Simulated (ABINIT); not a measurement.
## GaP (F-43m): zero-point renormalisation of the gap

How much does zero-point motion change the gap of GaP (F-43m)?

Main program and level: ABINIT 10.8.3; DFT LDA, scalar-relativistic, plane waves, HGH norm-conserving pseudopotentials.

This is a report of a sequence of runs, with most program output left out.

## (1) Set-up

Symmetry: F-43m, No. 216, cubic system. Conventional cell: a = 5.450 Å, b = 5.450 Å, c = 5.450 Å, α = 90.00°, β = 90.00°, γ = 90.00°. Nearest to Ga lie 4 P at 2.36 Å. Nearest to P lie 4 Ga at 2.36 Å. Farther neighbours are not listed.

## (2) A first look

A first run with smearing and empty bands tells whether the crystal has a gap, which decides between fixed occupations and smearing later on.

File probe.abi:

```
# ground state
tolvrs 1.0d-08
prtden 1
prtwf 1
prtpot 1

# basis, mesh and filling
ecut 24.0
ixc 7
ngkpt 6 6 6
nshiftk 1
shiftk 0.0 0.0 0.0
istwfk *1
occopt 7
tsmear 0.005
nband 9
nstep 100
diemac 9.0
prtebands 0
prtgsr 0
useylm 1

# cell and atoms
acell 3*1.0 Angstrom
rprim 
    -2.72525 0.0 2.72525
    0.0 2.72525 2.72525
    -2.72525 2.72525 0.0
ntypat 2
znucl 31 15
natom 2
typat 1 2
xred 
    0.0 0.0 0.0
    0.25 0.25 0.25
pp_dirpath "./pseudo"
pseudos "Ga.hgh, P.hgh"
```

On the command line:

```
$ OMP_NUM_THREADS=1 mpirun -n 16 abinit probe.abi > probe.log
```

Elapsed: 1.1 s, on 16 MPI ranks of Arm Neoverse V2, shared host; 16 s of CPU time.

Read from the output:

```yaml
volume_per_atom: 20.24 Å³
pressure: -5.818 GPa
gap_on_the_k_mesh: 1.582 eV
```

A gap of 1.6 eV opens on this mesh, so the crystal is taken as an insulator; the printed pressure holds the stress of the finite basis too.

## (3) Relaxation

The harmonic expansion needs vanishing forces, and a free crystal bears no stress, so cell and atoms are brought to rest. Stress is more sensitive to the basis than forces are: the last 3 Ha under the cutoff are smoothed with ecutsm, and the cutoff is raised above that of the later runs.

File relax.abi:

```
# relaxation
ionmov 2
optcell 2
dilatmx 1.08
ntime 40
tolmxf 1.0d-05
tolvrs 1.0d-14
prtwf 0
prtden 0
chksymtnons 0

# basis, mesh and filling
ecut 31.0
ecutsm 3.0
ixc 7
ngkpt 8 8 8
nshiftk 1
shiftk 0.0 0.0 0.0
istwfk *1
occopt 1
nband 4
nstep 100
diemac 9.0
prtebands 0
prtgsr 0
useylm 1

# cell and atoms
acell 3*1.0 Angstrom
rprim 
    -2.72525 0.0 2.72525
    0.0 2.72525 2.72525
    -2.72525 2.72525 0.0
ntypat 2
znucl 31 15
natom 2
typat 1 2
xred 
    0.0 0.0 0.0
    0.25 0.25 0.25
pp_dirpath "./pseudo"
pseudos "Ga.hgh, P.hgh"
```

On the command line:

```
$ OMP_NUM_THREADS=1 mpirun -n 16 abinit relax.abi > relax.log
```

Run time: 3.8 s. Hardware: 16 MPI ranks; 58 s of CPU time.

Relaxation path:

| step | energy less that of the first step (eV) | largest force (eV/Å) | volume (Å³) |
| --- | --- | --- | --- |
| 1 | 0.0000 | 0.0000 | 40.48 |
| 2 | -0.0227 | 0.0000 | 39.77 |
| 3 | -0.0538 | 0.0000 | 37.42 |
| 4 | -0.0542 | 0.0000 | 37.66 |
| 5 | -0.0542 | 0.0000 | 37.64 |

| conventional cell, symmetrised | before | after | change |
| --- | --- | --- | --- |
| a (Å) | 5.450 | 5.320 | -2.4 % |
| b (Å) | 5.450 | 5.320 | -2.4 % |
| c (Å) | 5.450 | 5.320 | -2.4 % |
| volume (Å³/atom) | 20.24 | 18.82 | -7.0 % |

Final coordinates:

```cif
data_structure
_symmetry_space_group_name_H-M 'P 1'
_symmetry_Int_Tables_number 1
_cell_length_a 3.7619
_cell_length_b 3.7619
_cell_length_c 3.7619
_cell_angle_alpha 60.000
_cell_angle_beta 60.000
_cell_angle_gamma 60.000
_cell_volume 37.64
loop_
_atom_site_label
_atom_site_type_symbol
_atom_site_fract_x
_atom_site_fract_y
_atom_site_fract_z
_atom_site_occupancy
Ga1 Ga 0.00000 0.00000 0.00000 1
P2 P 0.25000 0.25000 0.25000 1
```

Numbers from this step:

| Quantity | Value |
| --- | --- |
| volume per atom | 18.82 Å³ |
| pressure | -3.40e-4 GPa |

The volume changes by -7.0 % in this run and stands -7.0 % from the first cell.

## (4) Ground state

First-order wavefunctions inherit every error of the ground state, hence the very tight tolvrs.

File gs.abi:

```
# ground state
tolvrs 1.0d-16
prtden 1
prtwf 1
prtpot 1

# basis, mesh and filling
ecut 24.0
ixc 7
ngkpt 8 8 8
nshiftk 1
shiftk 0.0 0.0 0.0
istwfk *1
occopt 1
nband 4
nstep 100
diemac 9.0
prtebands 0
prtgsr 0
useylm 1

# cell and atoms
acell 3*1.0 Angstrom
rprim 
    -2.660061704 0.0 2.660061704
    0.0 2.660061704 2.660061704
    -2.660061704 2.660061704 0.0
ntypat 2
znucl 31 15
natom 2
typat 1 2
xred 
    0.0 0.0 0.0
    0.25 0.25 0.25
pp_dirpath "./pseudo"
pseudos "Ga.hgh, P.hgh"
```

On the command line:

```
$ OMP_NUM_THREADS=1 mpirun -n 16 abinit gs.abi > gs.log
```

It took 0.98 s on 16 MPI ranks.

Read from the output:

- pressure: -0.1067 GPa

The cell stands at -0.11 GPa: the relaxation ran with a smoothed and higher cutoff, and the difference is a stress of the finite basis.

## (5) Empty bands

Empty bands on the ground state's density check that the gap assumed so far is there in this cell.

File gap.abi:

```
# empty bands on the ground state's density
iscf -2
getden_filepath "gso_DEN"
tolwfr 1.0d-12
nbdbuf 2
prtwf 0

# basis, mesh and filling
ecut 24.0
ixc 7
ngkpt 8 8 8
nshiftk 1
shiftk 0.0 0.0 0.0
istwfk *1
occopt 1
nband 8
nstep 100
diemac 9.0
prtebands 0
prtgsr 0
useylm 1

# cell and atoms
acell 3*1.0 Angstrom
rprim 
    -2.660061704 0.0 2.660061704
    0.0 2.660061704 2.660061704
    -2.660061704 2.660061704 0.0
ntypat 2
znucl 31 15
natom 2
typat 1 2
xred 
    0.0 0.0 0.0
    0.25 0.25 0.25
pp_dirpath "./pseudo"
pseudos "Ga.hgh, P.hgh"
```

On the command line:

```
$ OMP_NUM_THREADS=1 mpirun -n 16 abinit gap.abi > gap.log
```

Run time: 0.87 s. Hardware: 16 MPI ranks.

Read from the output:

- gap on the k-mesh: 1.453 eV

In this cell the gap on the mesh is 1.5 eV, indirect (smallest direct 2.4 eV), so fixed occupations hold.

## (6) Zone-centre response

The derivative of the wavefunctions by k comes first, since the response to a field is built on it; then the field and the displacements that symmetry doesn't supply are solved at q = 0.

It reads the wavefunctions written in step 4.

File dfpt_gamma.abi:

```
ndtset 2

# common to the responses
getwfk_filepath "gso_WFK"
kptopt 2
nqpt 1
qpt 0.0 0.0 0.0
asr 0
chneut 0

# d/dk
rfelfd1 2
rfdir1 1 1 1
iscf1 -3
tolwfr1 1.0d-20

# displacements, field
rfphon2 1
rfatpol2 1 2
rfdir2 1 1 1
rfelfd2 3
getddk2 1
tolvrs2 1.0d-10
prtwf2 0
prtpot2 1

# basis, mesh and filling
ecut 24.0
ixc 7
ngkpt 8 8 8
nshiftk 1
shiftk 0.0 0.0 0.0
istwfk *1
occopt 1
nband 4
nstep 100
diemac 9.0
prtebands 0
prtgsr 0
useylm 1

# cell and atoms
acell 3*1.0 Angstrom
rprim 
    -2.660061704 0.0 2.660061704
    0.0 2.660061704 2.660061704
    -2.660061704 2.660061704 0.0
ntypat 2
znucl 31 15
natom 2
typat 1 2
xred 
    0.0 0.0 0.0
    0.25 0.25 0.25
pp_dirpath "./pseudo"
pseudos "Ga.hgh, P.hgh"
```

On the command line:

```
$ OMP_NUM_THREADS=1 mpirun -n 16 abinit dfpt_gamma.abi > dfpt_gamma.log
```

It took 10 s on 16 MPI ranks; 2.7 min of CPU time.

This step gave:

| Property | Result |
| --- | --- |
| miss of the charge sum rule | 0.1064 e |
| largest acoustic frequency at the zone centre before the sum rule | 0.79 cm⁻¹ |
| highest optical zone-centre mode (no LO-TO term) | 369.5 cm⁻¹ |
| lowest optical zone-centre mode | 369.5 cm⁻¹ |
| mean high-frequency dielectric constant | 10.53 |
| largest Born charge in size (third of the trace) | 2.115 e |

Born charge (rows field, columns displacement), before the sum rule (e), principal values of the symmetric part by kind of site:

| atom | atoms with these values | low | middle | high | mean |
| --- | --- | --- | --- | --- | --- |
| Ga1 | 1 | 2.01 | 2.01 | 2.01 | 2.01 |
| P2 | 1 | -2.11 | -2.11 | -2.11 | -2.11 |

In full for P2:

```
-2.11  0.00  0.00
 0.00 -2.11  0.00
 0.00  0.00 -2.11
```

High-frequency dielectric tensor:

```
10.53  0.00  0.00
 0.00 10.53  0.00
 0.00  0.00 10.53
```

The acoustic modes at Γ come out as far as 0.8 cm⁻¹ from zero, where they should vanish, a small numerical error; the Born charges miss their sum rule by 0.11 e, too much: mesh or cutoff is short for the field response.

## (7) Linear response on the mesh

Linear response treats each wavevector of the 4×4×4 mesh in the unit cell; the first-order potentials are kept for the electron-phonon matrix elements.

File dfpt_q.abi:

```
ndtset 7

# wavevectors
qpt1 0.25 0.0 0.0
qpt2 0.5 0.0 0.0
qpt3 0.25 0.25 0.0
qpt4 0.5 0.25 0.0
qpt5 -0.25 0.25 0.0
qpt6 0.5 0.5 0.0
qpt7 -0.25 0.5 0.25

# displacements
getwfk_filepath "gso_WFK"
getwfq_filepath "gso_WFK"
kptopt 3
nqpt 1
rfphon 1
rfatpol 1 2
rfdir 1 1 1
tolvrs 1.0d-10
prtwf 0
prtpot 1

# basis, mesh and filling
ecut 24.0
ixc 7
ngkpt 8 8 8
nshiftk 1
shiftk 0.0 0.0 0.0
istwfk *1
occopt 1
nband 4
nstep 100
diemac 9.0
prtebands 0
prtgsr 0
useylm 1

# cell and atoms
acell 3*1.0 Angstrom
rprim 
    -2.660061704 0.0 2.660061704
    0.0 2.660061704 2.660061704
    -2.660061704 2.660061704 0.0
ntypat 2
znucl 31 15
natom 2
typat 1 2
xred 
    0.0 0.0 0.0
    0.25 0.25 0.25
pp_dirpath "./pseudo"
pseudos "Ga.hgh, P.hgh"
```

On the command line:

```
$ OMP_NUM_THREADS=1 mpirun -n 16 abinit dfpt_q.abi > dfpt_q.log
```

Elapsed: 1.8 min, on 16 MPI ranks; 29 min of CPU time.

Numbers from this step:

| Item | Value |
| --- | --- |
| lowest mode on the q mesh (acoustic ones at the zone centre apart) | 69.88 cm⁻¹ |

Frequencies (cm⁻¹) before the sum rule at the irreducible wavevectors but Γ, which is solved apart; negative means imaginary. Frequencies by wavevector:

| q (fractions) | star | mode 1 | mode 2 | mode 3 | mode 4 | mode 5 | mode 6 |
| --- | --- | --- | --- | --- | --- | --- | --- |
| 0.25 0 0 | 8 | 69.88 | 69.88 | 164.8 | 364.9 | 364.9 | 391.1 |
| 0.5 0 0 | 4 | 83.68 | 83.68 | 238.8 | 364.2 | 364.2 | 374.1 |
| 0.25 0.25 0 | 6 | 93.54 | 93.54 | 170.5 | 361.1 | 361.1 | 394 |
| 0.5 0.25 0 | 24 | 104.3 | 137.7 | 217.1 | 347.3 | 359.9 | 391 |
| -0.25 0.25 0 | 12 | 99.55 | 136.9 | 195.5 | 348.8 | 359.1 | 394.4 |
| 0.5 0.5 0 | 3 | 108.3 | 108.3 | 257.2 | 360.4 | 360.4 | 373.3 |
| -0.25 0.5 0.25 | 6 | 130.4 | 151.3 | 218.6 | 331.5 | 362.4 | 394.8 |

## (8) Interpolated phonon bands

anaddb transforms the dynamical matrices to force constants, with the dipole-dipole part treated apart, and back along the path; points of the mesh come back as solved, but for the sum rule and, in polar crystals, the LO-TO term at Γ; the rest is interpolation.

File anaddb.abi:

```
ddb_filepath "all_DDB"
output_file "anaddb.abo"
outdata_prefix "anaddb"
ifcflag 1
ngqpt 4 4 4
nqshft 1
q1shft 0.0 0.0 0.0
asr 1
chneut 1
dipdip 1
dipquad 0
quadquad 0
enunit 0
eivec 0
nph1l 62
qph1l 
    0.0 5.0d-06 5.0d-06 1.0
    0.0 0.05 0.05 1.0
    0.0 0.1 0.1 1.0
    0.0 0.15 0.15 1.0
    0.0 0.2 0.2 1.0
    0.0 0.25 0.25 1.0
    0.0 0.3 0.3 1.0
    0.0 0.35 0.35 1.0
    0.0 0.4 0.4 1.0
    0.0 0.45 0.45 1.0
    0.0 0.5 0.5 1.0
    0.0 0.5125 0.4875 1.0
    0.0 0.525 0.475 1.0
    0.0 0.5375 0.4625 1.0
    0.0 0.55 0.45 1.0
    0.0 0.5625 0.4375 1.0
    0.0 0.575 0.425 1.0
    0.0 0.5875 0.4125 1.0
    0.0 0.6 0.4 1.0
    0.0 0.6125 0.3875 1.0
    0.0 0.625 0.375 1.0
    -0.375 0.375 0.0 1.0
    -0.3375 0.3375 0.0 1.0
    -0.3 0.3 0.0 1.0
    -0.2625 0.2625 0.0 1.0
    -0.225 0.225 0.0 1.0
    -0.1875 0.1875 0.0 1.0
    -0.15 0.15 0.0 1.0
    -0.1125 0.1125 0.0 1.0
    -0.075 0.075 0.0 1.0
    -0.0375 0.0375 0.0 1.0
    0.0 5.0d-06 0.0 1.0
    0.0 0.05 0.0 1.0
    0.0 0.1 0.0 1.0
    0.0 0.15 0.0 1.0
    0.0 0.2 0.0 1.0
    0.0 0.25 0.0 1.0
    0.0 0.3 0.0 1.0
    0.0 0.35 0.0 1.0
    0.0 0.4 0.0 1.0
    0.0 0.45 0.0 1.0
    0.0 0.5 0.0 1.0
    -0.025 0.5 0.025 1.0
    -0.05 0.5 0.05 1.0
    -0.075 0.5 0.075 1.0
    -0.1 0.5 0.1 1.0
    -0.125 0.5 0.125 1.0
    -0.15 0.5 0.15 1.0
    -0.175 0.5 0.175 1.0
    -0.2 0.5 0.2 1.0
    -0.225 0.5 0.225 1.0
    -0.25 0.5 0.25 1.0
    -0.225 0.5 0.275 1.0
    -0.2 0.5 0.3 1.0
    -0.175 0.5 0.325 1.0
    -0.15 0.5 0.35 1.0
    -0.125 0.5 0.375 1.0
    -0.1 0.5 0.4 1.0
    -0.075 0.5 0.425 1.0
    -0.05 0.5 0.45 1.0
    -0.025 0.5 0.475 1.0
    0.0 0.5 0.5 1.0
```

File mrgddb.in:

```
all_DDB
merged
8
dfpt_gammao_DS2_DDB
dfpt_qo_DS1_DDB
dfpt_qo_DS2_DDB
dfpt_qo_DS3_DDB
dfpt_qo_DS4_DDB
dfpt_qo_DS5_DDB
dfpt_qo_DS6_DDB
dfpt_qo_DS7_DDB
```

On the command line:

```
$ mrgddb < mrgddb.in > mrgddb.log
$ OMP_NUM_THREADS=1 anaddb anaddb.abi > anaddb.log
```

Run time: 0.78 s. Hardware: 1 thread.

Read from the output:

```
lowest frequency on the path : 0 cm⁻¹
```

Anaddb, dipole-dipole term. Phonon branches along the path, in cm⁻¹:

| point | branch 1 | branch 2 | branch 3 | branch 4 | branch 5 | branch 6 |
| --- | --- | --- | --- | --- | --- | --- |
| Γ | 0 | 0 | 0 | 370 | 370 | 401 |
| halfway | 94 | 94 | 170 | 361 | 361 | 394 |
| X | 108 | 108 | 257 | 360 | 360 | 373 |
| halfway | 110 | 122 | 249 | 350 | 360 | 384 |
| U | 112 | 141 | 230 | 339 | 358 | 394 |
| jump to K | 112 | 141 | 230 | 339 | 358 | 394 |
| halfway | 82 | 117 | 169 | 362 | 362 | 390 |
| Γ | 0 | 0 | 0 | 370 | 370 | 401 |
| halfway | 70 | 70 | 165 | 365 | 365 | 391 |
| L | 84 | 84 | 239 | 364 | 364 | 374 |
| halfway | 108 | 133 | 219 | 343 | 361 | 393 |
| W | 130 | 151 | 219 | 332 | 362 | 395 |
| halfway | 119 | 128 | 241 | 343 | 361 | 388 |
| X | 108 | 108 | 257 | 360 | 360 | 373 |

All branches are real along the path.

## (9) Sums over the zone

Sums over the zone need many more wavevectors than were solved, so the interpolation is sampled on a dense mesh.

File anaddb.abi:

```
ddb_filepath "all_DDB"
output_file "anaddb.abo"
outdata_prefix "anaddb"
ifcflag 1
ngqpt 4 4 4
nqshft 1
q1shft 0.0 0.0 0.0
asr 1
chneut 1
dipdip 1
dipquad 0
quadquad 0
prtdos 2
ng2qpt 15 15 15
dosdeltae 4.5563e-06
ntemper 11
temperinc 100.0
tempermin 0.0
```

On the command line:

```
$ OMP_NUM_THREADS=1 anaddb anaddb.abi > anaddb.log
```

The job ended after 2.4 s (1 thread).

This step gave:

```
share of modes beyond 3i cm⁻¹ on the dense interpolated mesh : 0
zero-point energy per atom                                   : 47.22 meV
heat capacity at 300 K                                       : 21.64 J/(mol atoms K)
vibrational entropy at 300 K                                 : 25.43 J/(mol atoms K)
```

The phonon density of states has structure finer than the step of the table below, so its rows give means over 10 cm⁻¹, whole bins alone (the curve runs from -30 to 423 cm⁻¹). Peaks (cm⁻¹: height): 111.0: 0.0504, 219.0: 0.0369, 360.0: 0.239, 390.0: 0.101.

Tetrahedra. The phonon density of states by wavenumber; means over each step:

| wavenumber (cm⁻¹) | phonon density of states (1/cm⁻¹/cell) |
| --- | --- |
| 0 | 1.0e-6 |
| 10 | 3.6e-5 |
| 20 | 1.7e-4 |
| 30 | 6.2e-4 |
| 40 | 0.00116 |
| 50 | 0.00227 |
| 60 | 0.00357 |
| 70 | 0.00599 |
| 80 | 0.0120 |
| 90 | 0.0239 |
| 100 | 0.0294 |
| 110 | 0.0432 |
| 120 | 0.0321 |
| 130 | 0.0233 |
| 140 | 0.0243 |
| 150 | 0.00704 |
| 160 | 0.00265 |
| 170 | 0.00345 |
| 180 | 0.00459 |
| 190 | 0.00632 |
| 200 | 0.00952 |
| 210 | 0.0183 |
| 220 | 0.0287 |
| 230 | 0.0112 |
| 240 | 0.00433 |
| 250 | 0.00174 |
| 260 | 3.8e-5 |
| 270 | 0 |
| 280 | 0 |
| 290 | 0 |
| 300 | 0 |
| 310 | 0 |
| 320 | 0 |
| 330 | 0.00277 |
| 340 | 0.0271 |
| 350 | 0.0308 |
| 360 | 0.119 |
| 370 | 0.0181 |
| 380 | 0.0115 |
| 390 | 0.0720 |
| 400 | 0.0175 |
| 410 | 0 |

Harmonic thermodynamic functions per atom, summed over the density of states scaled to three modes an atom; melting is ignored. Thermodynamic functions:

| T (K) | F_vib (meV/atom) | S (J/mol-atom/K) | C_V (J/mol-atom/K) |
| --- | --- | --- | --- |
| 0 | 47.22 | 0 | 0 |
| 50 | 46.96 | 1.92 | 4.474 |
| 100 | 44.68 | 7.016 | 10.72 |
| 200 | 31.98 | 17.23 | 18.55 |
| 300 | 9.69 | 25.43 | 21.64 |
| 400 | -20.13 | 31.87 | 22.98 |
| 500 | -55.94 | 37.07 | 23.65 |
| 600 | -96.68 | 41.42 | 24.03 |
| 700 | -141.6 | 45.15 | 24.27 |
| 800 | -190.1 | 48.4 | 24.42 |
| 900 | -241.8 | 51.28 | 24.53 |
| 1000 | -296.3 | 53.87 | 24.61 |

At 300 K the heat capacity has reached 87 % of the Dulong-Petit value.

## (10) Modes with the sum rule

anaddb reads the merged derivatives, imposes the acoustic sum rule and charge neutrality, and adds the LO-TO term along chosen directions.

File anaddb.abi:

```
ddb_filepath "gamma_DDB"
output_file "anaddb.abo"
outdata_prefix "anaddb"
asr 1
chneut 1
enunit 2
eivec 1
nph1l 1
qph1l 0.0 0.0 0.0 1.0
dieflag 1
nph2l 3
qph2l 
    1.0 0.0 0.0 0.0
    0.0 0.0 1.0 0.0
    1.0 1.0 1.0 0.0
```

File mrgddb.in:

```
gamma_DDB
merged
2
dfpt_gammao_DS2_DDB
gso_DDB
```

On the command line:

```
$ mrgddb < mrgddb.in > mrgddb.log
$ OMP_NUM_THREADS=1 anaddb anaddb.abi > anaddb.log
```

The job ended after 0.51 s (1 thread).

This step gave:

- mean static dielectric constant: 12.43
- highest mode moved by the LO-TO term: 401.4 cm⁻¹

No LO-TO term; unit eigenvectors of the mass-weighted matrix, from anaddb's displacements. Modes at Γ, with each element's share of the kinetic energy:

| mode | frequency (cm⁻¹) | symmetry | Ga % | P % |
| --- | --- | --- | --- | --- |
| 1 | 0.0 | acoustic | 69 | 31 |
| 2 | 0.0 | acoustic | 69 | 31 |
| 3 | 0.0 | acoustic | 69 | 31 |
| 4 | 369.5 | T2 | 31 | 69 |
| 5 | 369.5 | T2 | 31 | 69 |
| 6 | 369.5 | T2 | 31 | 69 |

Displacements in mode 4 (369.5 cm⁻¹), the largest set to 1:
```
Ga1  0.00  0.00 -0.44
P2   0.00  0.00  1.00
```

Trace of the oscillator strength, degenerate modes summed. Lines of the infrared spectrum (strongest = 100):

| position (cm⁻¹) | lines merged | IR intensity, relative |
| --- | --- | --- |
| 370 | 3 | 100 |

Static dielectric tensor (ions relaxed, fixed cell):

```
12.43  0.00  0.00
 0.00 12.43  0.00
 0.00  0.00 12.43
```

Before neutrality was imposed the Born charges missed it by 0.11 e, so ε₀, the LO modes and the intensities above are not converged in mesh or cutoff.

## (11) Levels on a dense mesh

The self-energy needs states at k+q for every q of the fine mesh, and a few empty bands; the higher ones come from a Sternheimer equation.

File nscf.abi:

```
# bands on a dense mesh
iscf -2
getden_filepath "gso_DEN"
tolwfr 1.0d-16
nbdbuf 2
prtwf 1

# basis, mesh and filling
ecut 24.0
ixc 7
ngkpt 24 24 24
nshiftk 1
shiftk 0.0 0.0 0.0
istwfk *1
occopt 1
nband 12
nstep 100
diemac 9.0
prtebands 0
prtgsr 0
useylm 1

# cell and atoms
acell 3*1.0 Angstrom
rprim 
    -2.660061704 0.0 2.660061704
    0.0 2.660061704 2.660061704
    -2.660061704 2.660061704 0.0
ntypat 2
znucl 31 15
natom 2
typat 1 2
xred 
    0.0 0.0 0.0
    0.25 0.25 0.25
pp_dirpath "./pseudo"
pseudos "Ga.hgh, P.hgh"
```

On the command line:

```
$ OMP_NUM_THREADS=1 mpirun -n 16 abinit nscf.abi > nscf.log
```

The job ended after 5.4 s (16 MPI ranks; 84 s of CPU time).

## (12) Band edges against temperature

Fan and Debye-Waller terms are first summed on the solved q mesh alone.

File zpr.abi:

```
# electron-phonon self-energy
optdriver 7
eph_task 4
getwfk_filepath "nscfo_WFK"
getddb_filepath "all_DDB"
getdvdb_filepath "all_DVDB"
getpot_filepath "gso_POT"
eph_stern 1
ddb_ngqpt 4 4 4
eph_ngqpt_fine 4 4 4
eph_intmeth 1
zcut 0.1 eV
tmesh 0.0 100.0 9
gw_qprange 0
symsigma 1
eph_np_pqbks 1 16 1 1 1
dipquad 0
quadquad 0
prtphdos 0
ph_nqpath 0

# basis, mesh and filling
ecut 24.0
ixc 7
ngkpt 24 24 24
nshiftk 1
shiftk 0.0 0.0 0.0
istwfk *1
occopt 1
nband 10
nstep 100
diemac 9.0
prtebands 0
prtgsr 0
useylm 1

# cell and atoms
acell 3*1.0 Angstrom
rprim 
    -2.660061704 0.0 2.660061704
    0.0 2.660061704 2.660061704
    -2.660061704 2.660061704 0.0
ntypat 2
znucl 31 15
natom 2
typat 1 2
xred 
    0.0 0.0 0.0
    0.25 0.25 0.25
pp_dirpath "./pseudo"
pseudos "Ga.hgh, P.hgh"
```

On the command line:

```
$ OMP_NUM_THREADS=1 mpirun -n 16 abinit zpr.abi > zpr.log
```

The job ended after 2 s (16 MPI ranks).

Numbers from this step:

- Kohn-Sham gap on the mesh: 1.431 eV
- zero-point shift of the gap: -51 meV
- shift of the gap at 300 K: -98 meV

(Part 1 of 2 ends here.)

[Host names and launcher messages were left out of these logs when they were recorded.]

[Logs are printed without paths, hosts, clocks, repeated set-up lines and the standing remarks that a program may print on its own settings, such as how far it seeks lower states.]

[Hosts, paths, dates, database ids (printed as entryN), source tags and the programs' standing remarks are cut or masked in the printed files.]
